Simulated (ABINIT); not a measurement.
# CsH (Pm-3m): G0W0 in ABINIT against the exchange cutoff

How does the gap of CsH (Pm-3m) converge in the exchange cutoff?

Method: LDA and many-body steps on it, plane waves, in ABINIT 10.8.3.

**1. The starting structure**

The structure is cubic, space group Pm-3m (No. 221). The conventional cell has a = 3.818 Å, b = 3.818 Å, c = 3.818 Å, α = 90.00°, β = 90.00°, γ = 90.00°. Nearest to Cs lie 8 H at 3.31 Å. Nearest to H lie 8 Cs at 3.31 Å. Farther neighbours are not listed.

The cell and positions are those that the Materials Project relaxed with its own functionals (PBE, PBE+U or r2SCAN), kept fixed. Spin-orbit coupling is left out unless a step names it.

**2. Screening, 4×4×4 mesh, 27 bands, screening to 106.1 eV**

This step: ABINIT 10.8.3; RPA screening on LDA, plane waves, norm-conserving pseudopotentials.

The RPA dielectric matrix is built and inverted for each q.

Input file run.abi:

```
acell 3*1.0 Angstrom
rprim 
  3.818408540000 0.000000000000 0.000000000000
  0.000000000000 3.818408540000 0.000000000000
  0.000000000000 0.000000000000 3.818408540000
ntypat 2
znucl 55 1
natom 2
typat 1 2
xred 
  0.000000000000 0.000000000000 0.000000000000
  0.500000000000 0.500000000000 0.500000000000
pp_dirpath "pseudos"
pseudos "Cs.upf, H.upf"
ecut 31
ngkpt 4 4 4
nshiftk 1
shiftk 0 0 0
kptopt 1
chksymbreak 0
istwfk *1
occopt 1
irdwfk 1
optdriver 3
nband 27
ecuteps 3.9
inclvkb 2
awtr 1
symchi 1
indata_prefix "in"
outdata_prefix "out"
tmpdata_prefix "tmp"
```

The run is started by

```console
OMP_NUM_THREADS=1 mpirun -n 4 abinit run.abi > log
```

Log:

```text
.Version 10.8.3 of ABINIT. v10.8.2 released Aug 2026.

 Symmetries : space group Pm -3 m (#221); Bravais cP (primitive cubic)
[... echo of the input left out ...]
== DATASET  1 ==================================================================
-   mpi_nproc: 4, omp_nthreads: 1 (-1 if OMP is not activated)

--- !DatasetInfo
iteration_state: {dtset: 1, }
dimensions: {natom: 2, nkpt: 10, mband: 27, nsppol: 1, nspinor: 1, nspden: 1, mpw: 3136, }
cutoff_energies: {ecut:  31.0, pawecutdg:  -1.0, }
electrons: {nelect:   1.00000000E+01, charge:   0.00000000E+00, occopt:   1.00000000E+00, tsmear:   1.00000000E-02, }

 SCREENING: Calculation of the susceptibility and dielectric matrices

 Based on a program developped by R.W. Godby, V. Olevano, G. Onida, and L. Reining.
 Incorporated in ABINIT by V. Olevano, G.-M. Rignanese, and M. Torrent.
.Using double precision arithmetic ; gwpc =  8

[... cell and pseudopotentials left out ...]
--------------------------------------------------------------------------------

 ==== K-mesh for the wavefunctions ====
 Number of points in the irreducible wedge :    10
[... list of points left out ...]
 Together with 48 symmetry operations and time-reversal symmetry
 yields    64 points in the full Brillouin Zone.

 ==== Q-mesh for the screening function ====
 Number of points in the irreducible wedge :    10
[... list of points left out ...]
 Together with 48 symmetry operations and time-reversal symmetry
 yields    64 points in the full Brillouin Zone.

 setmesh: FFT mesh size selected  =    25x   25x   25
          total number of points  =        15625

 vcoul_init : cutoff-mode = AUXILIARY_FUNCTION
 q-points for optical limit:   1
     1)      0.000010    0.000020    0.000030

- screening: taking advantage of time-reversal symmetry
- Maximum band index for partially occupied states nbvw = 5
- Remaining bands to be divided among processors   nbcw = 22
- Number of bands treated by each node ~5

 Number of electrons calculated from density =   10.0000; Expected =   10.0000
 average of density, n =  0.026617
 r_s =    2.0777
 omega_plasma =   15.7374 [eV]

 calculating chi0 at frequencies [eV] :
  1    0.000000E+00    0.000000E+00
  2    0.000000E+00    1.573743E+01

--------------------------------------------------------------------------------
  q-point number  1        q = ( 0.000000, 0.000000, 0.000000) [r.l.u.]
--------------------------------------------------------------------------------
[... chi0 elements left out ...]
 For q-point:  0.000010 0.000020 0.000030
  dielectric constant =   3.8240
  dielectric constant without local fields =   4.3476

  Average fulfillment of the sum rule on Im[epsilon] for q-point    1 :     51.74  [%]
[... wings left out ...]
  q-point number  2        q = ( 0.250000, 0.000000, 0.000000) [r.l.u.]
--------------------------------------------------------------------------------
[... chi0 elements left out ...]
  Average fulfillment of the sum rule on Im[epsilon] for q-point    2 :     87.04  [%]

 [... 8 further q-points ...]
```

The job ended after 3.6 s (4 MPI ranks of Arm Neoverse V2, shared host; peak memory 0.46 GiB; 14 s of CPU time).

This step gave:

| Property | Result |
| --- | --- |
| ε∞ with local fields, on this mesh, along the program's q direction | 3.824 |
| the same without local fields | 4.348 |
| plasma frequency | 15.74 eV |
| plane waves in the screening matrix | 147 |

Local fields lower ε∞ by 12 %. On a Γ-centred mesh this coarse the value itself is usually too large, while a short band sum pulls it down.

**3. 3.1 Ha**

This step: G0W0 on LDA, plane waves, norm-conserving pseudopotentials.

Changes to run.abi since step 2:

```diff
@@ -23,8 +23,19 @@
 irdwfk 1
-optdriver 3
+optdriver 4
 nband 27
+gwcalctyp 0
+ecutsigx 3.1
+symsigma 1
+nkptgw 3
+kptgw 
+  0.5000000000 0.5000000000 0.5000000000
+  0.5000000000 0.0000000000 0.0000000000
+  0.0000000000 0.0000000000 0.0000000000
+bdgw 
+  2 8
+  3 7
+  2 7
 ecuteps 3.9
-inclvkb 2
-awtr 1
-symchi 1
+irdscr 1
+ppmodel 1
 indata_prefix "in"
```

Log:

```text
.Version 10.8.3 of ABINIT. v10.8.2 released Aug 2026.

 Symmetries : space group Pm -3 m (#221); Bravais cP (primitive cubic)
[... echo of the input left out ...]
== DATASET  1 ==================================================================
-   mpi_nproc: 4, omp_nthreads: 1 (-1 if OMP is not activated)

--- !DatasetInfo
iteration_state: {dtset: 1, }
dimensions: {natom: 2, nkpt: 10, mband: 27, nsppol: 1, nspinor: 1, nspden: 1, mpw: 3136, }
cutoff_energies: {ecut:  31.0, pawecutdg:  -1.0, }
electrons: {nelect:   1.00000000E+01, charge:   0.00000000E+00, occopt:   1.00000000E+00, tsmear:   1.00000000E-02, }

 SIGMA: Calculation of the GW corrections

 Based on a program developped by R.W. Godby, V. Olevano, G. Onida, and L. Reining.
 Incorporated in ABINIT by V. Olevano, G.-M. Rignanese, and M. Torrent.
.Using double precision arithmetic ; gwpc =  8

[... cell and pseudopotentials left out ...]
--------------------------------------------------------------------------------

 ==== K-mesh for the wavefunctions ====
 Number of points in the irreducible wedge :    10
[... list of points left out ...]
 Together with 48 symmetry operations and time-reversal symmetry
 yields    64 points in the full Brillouin Zone.

 ==== Q-mesh for screening function ====
 Number of points in the irreducible wedge :    10
[... list of points left out ...]
 Together with 48 symmetry operations and time-reversal symmetry
 yields    64 points in the full Brillouin Zone.

 vcoul_init : cutoff-mode = AUXILIARY_FUNCTION
 q-points for optical limit:   1
     1)      0.000010    0.000020    0.000030
 setmesh: FFT mesh size selected  =    24x   24x   24
          total number of points  =        13824

 Number of electrons calculated from density =   10.0000; Expected =   10.0000
 average of density, n =  0.026617
 r_s =    2.0777
 omega_plasma =   15.7374 [eV]

 === KS Band Gaps ===
  >>>> For spin  1
   Minimum direct gap =   2.4881 [eV], located at k-point      :   0.5000  0.5000  0.5000
   Fundamental gap    =   2.2974 [eV], Top of valence bands at :   0.5000  0.5000  0.5000
                                       Bottom of conduction at :   0.5000  0.0000  0.0000
 SIGMA fundamental parameters:
 PLASMON POLE MODEL  1
 number of plane-waves for SigmaX                   93
 number of plane-waves for SigmaC and W             93
 number of plane-waves for wavefunctions          3071
 number of bands                                    27
 number of independent spin polarizations            1
 number of spinorial components                      1
 number of k-points in IBZ                          10
 number of q-points in IBZ                          10
 number of symmetry operations                      48
 number of k-points in BZ                           64
 number of q-points in BZ                           64
 number of frequencies for dSigma/dE                 9
 frequency step for dSigma/dE [eV]                0.25
 number of omega for Sigma on real axis              0
 max omega for Sigma on real axis  [eV]           0.00
 zcut for avoiding poles [eV]                     0.10

 EPSILON^-1 parameters (SCR file):
 dimension of the eps^-1 matrix on file            147
 dimension of the eps^-1 matrix used                93
 number of plane-waves for wavefunctions          3071
 number of bands                                    27
 number of q-points in IBZ                          10
 number of frequencies                               2
 number of real frequencies                          1
 number of imag frequencies                          1

 matrix elements of self-energy operator (all in [eV])

 Perturbative Calculation

--- !SelfEnergy_ee
iteration_state: {dtset: 1, }
kpoint     : [   0.500,    0.500,    0.500, ]
spin       : 1
KS_gap     :    2.488
QP_gap     :    4.348
Delta_QP_KS:    1.860
data: !SigmaeeData |
     Band     E0 <VxcDFT>   SigX SigC(E0)      Z dSigC/dE  Sig(E)    E-E0       E
        2  -6.265 -12.525 -16.929   3.097   0.777  -0.287 -13.541  -1.016  -7.280
        3  -6.265 -12.525 -16.929   3.097   0.777  -0.287 -13.541  -1.016  -7.280
        4  -6.265 -12.525 -16.929   3.097   0.777  -0.287 -13.541  -1.016  -7.280
        5   2.652  -9.762 -12.717   2.084   0.776  -0.288 -10.438  -0.676   1.977
        6   5.141  -7.818  -3.625  -2.764   0.829  -0.207  -6.634   1.184   6.325
        7   5.141  -7.818  -3.625  -2.764   0.829  -0.207  -6.634   1.184   6.325
[...]
--- !SelfEnergy_ee
iteration_state: {dtset: 1, }
kpoint     : [   0.500,    0.000,    0.000, ]
spin       : 1
KS_gap     :    2.559
QP_gap     :    4.493
Delta_QP_KS:    1.933
data: !SigmaeeData |
     Band     E0 <VxcDFT>   SigX SigC(E0)      Z dSigC/dE  Sig(E)    E-E0       E
[...]
--- !SelfEnergy_ee
iteration_state: {dtset: 1, }
kpoint     : [   0.000,    0.000,    0.000, ]
spin       : 1
KS_gap     :    5.220
QP_gap     :    7.515
Delta_QP_KS:    2.295
data: !SigmaeeData |
     Band     E0 <VxcDFT>   SigX SigC(E0)      Z dSigC/dE  Sig(E)    E-E0       E
[...]
5   0.539  -8.712 -12.210   2.408   0.769  -0.301  -9.550  -0.838  -0.299
        6   5.759  -8.498  -3.684  -3.046   0.824  -0.213  -7.040   1.457   7.216
        7   5.759  -8.498  -3.684  -3.046   0.824  -0.213  -7.040   1.457   7.216

== END DATASET(S) ==============================================================
================================================================================

 -outvars: echo values of variables after computation  --------
           etotal      0.0000000000E+00
            nband          27
             nkpt          10
          spgroup         221
 [... the other variables as echoed above ...]

 Calculation completed.
```

Elapsed: 2.7 s, on 4 MPI ranks; peak memory 0.11 GiB; 10 s of CPU time.

This step gave:

* G0W0 gap on the points computed: 4.223 eV
* starting gap on the mesh: 2.297 eV
* k of the valence top: 0.5, 0.5, 0.5
* k of the conduction bottom: 0.5, 0, 0
* Z at the valence top: 0.776
* Z at the conduction bottom: 0.83
* least direct G0W0 gap on the computed points: 4.348 eV

**4. 6.2 Ha**

Changes to run.abi since step 3:

```diff
@@ -26,3 +26,3 @@
 gwcalctyp 0
-ecutsigx 3.1
+ecutsigx 6.2
 symsigma 1
```

Log:

```text
.Version 10.8.3 of ABINIT. v10.8.2 released Aug 2026.

 Symmetries : space group Pm -3 m (#221); Bravais cP (primitive cubic)
[... echo of the input left out ...]
== DATASET  1 ==================================================================
-   mpi_nproc: 4, omp_nthreads: 1 (-1 if OMP is not activated)

--- !DatasetInfo
iteration_state: {dtset: 1, }
dimensions: {natom: 2, nkpt: 10, mband: 27, nsppol: 1, nspinor: 1, nspden: 1, mpw: 3136, }
cutoff_energies: {ecut:  31.0, pawecutdg:  -1.0, }
electrons: {nelect:   1.00000000E+01, charge:   0.00000000E+00, occopt:   1.00000000E+00, tsmear:   1.00000000E-02, }

 SIGMA: Calculation of the GW corrections

 Based on a program developped by R.W. Godby, V. Olevano, G. Onida, and L. Reining.
 Incorporated in ABINIT by V. Olevano, G.-M. Rignanese, and M. Torrent.
.Using double precision arithmetic ; gwpc =  8

[... cell and pseudopotentials left out ...]
--------------------------------------------------------------------------------

 ==== K-mesh for the wavefunctions ====
 Number of points in the irreducible wedge :    10
[... list of points left out ...]
 Together with 48 symmetry operations and time-reversal symmetry
 yields    64 points in the full Brillouin Zone.

 ==== Q-mesh for screening function ====
 Number of points in the irreducible wedge :    10
[... list of points left out ...]
 Together with 48 symmetry operations and time-reversal symmetry
 yields    64 points in the full Brillouin Zone.

 vcoul_init : cutoff-mode = AUXILIARY_FUNCTION
 q-points for optical limit:   1
     1)      0.000010    0.000020    0.000030
 setmesh: FFT mesh size selected  =    27x   27x   27
          total number of points  =        19683

 Number of electrons calculated from density =   10.0000; Expected =   10.0000
[...]
number of plane-waves for wavefunctions          3071
 number of bands                                    27
 number of q-points in IBZ                          10
 number of frequencies                               2
 number of real frequencies                          1
 number of imag frequencies                          1

 matrix elements of self-energy operator (all in [eV])

 Perturbative Calculation

--- !SelfEnergy_ee
iteration_state: {dtset: 1, }
kpoint     : [   0.500,    0.500,    0.500, ]
spin       : 1
KS_gap     :    2.488
QP_gap     :    4.359
Delta_QP_KS:    1.870
data: !SigmaeeData |
     Band     E0 <VxcDFT>   SigX SigC(E0)      Z dSigC/dE  Sig(E)    E-E0       E
        2  -6.265 -12.525 -17.184   3.087   0.775  -0.291 -13.743  -1.218  -7.483
        3  -6.265 -12.525 -17.184   3.087   0.775  -0.291 -13.743  -1.218  -7.483
        4  -6.265 -12.525 -17.184   3.087   0.775  -0.291 -13.743  -1.218  -7.483
[...]
--- !SelfEnergy_ee
iteration_state: {dtset: 1, }
kpoint     : [   0.500,    0.000,    0.000, ]
spin       : 1
KS_gap     :    2.559
QP_gap     :    4.538
Delta_QP_KS:    1.979
data: !SigmaeeData |
     Band     E0 <VxcDFT>   SigX SigC(E0)      Z dSigC/dE  Sig(E)    E-E0       E
[...]
--- !SelfEnergy_ee
iteration_state: {dtset: 1, }
kpoint     : [   0.000,    0.000,    0.000, ]
spin       : 1
KS_gap     :    5.220
QP_gap     :    7.481
Delta_QP_KS:    2.261
data: !SigmaeeData |
     Band     E0 <VxcDFT>   SigX SigC(E0)      Z dSigC/dE  Sig(E)    E-E0       E
[...]
6   5.759  -8.498  -3.785  -3.040   0.824  -0.214  -7.119   1.378   7.137
        7   5.759  -8.498  -3.785  -3.040   0.824  -0.214  -7.119   1.378   7.137

== END DATASET(S) ==============================================================
================================================================================

 -outvars: echo values of variables after computation  --------
           etotal      0.0000000000E+00
            nband          27
             nkpt          10
          spgroup         221
 [... the other variables as echoed above ...]

 Calculation completed.
```

It took 3.4 s on 4 MPI ranks; peak memory 0.45 GiB.

This step gave:

```yaml
g0w0_gap_on_the_points_computed: 4.233 eV
starting_gap_on_the_mesh: 2.297 eV
k_of_the_valence_top: 0.5, 0.5, 0.5
k_of_the_conduction_bottom: 0.5, 0, 0
z_at_the_valence_top: 0.775
z_at_the_conduction_bottom: 0.83
least_direct_g0w0_gap_on_the_computed_points: 4.359 eV
```

[end of part 1 of 2]

[Paths, hosts, dates, memory and timing lines, banners, echoed tables and standing remarks are left out of the program output.]

[Logs are printed without paths, hosts, clocks, repeated set-up lines and the standing remarks that a program may print on its own settings, such as how far it seeks lower states.]

[Runs of the session that timed out or met a known fault of the program may be left out.]

[Hosts, paths, dates, database ids (printed as entryN), source tags and the programs' standing remarks are cut or masked in the printed files.]

[G0W0 gaps are taken among the corrected bands and points alone; a level outside them can change the order at an edge.]

[Where the unnamed code stands beside ABINIT at settings called matched, ABINIT's density can come from a denser mesh and the files from another edition; pairs whose starting gaps differed by over 0.03 eV were left out, so agreement reads better than it is.]
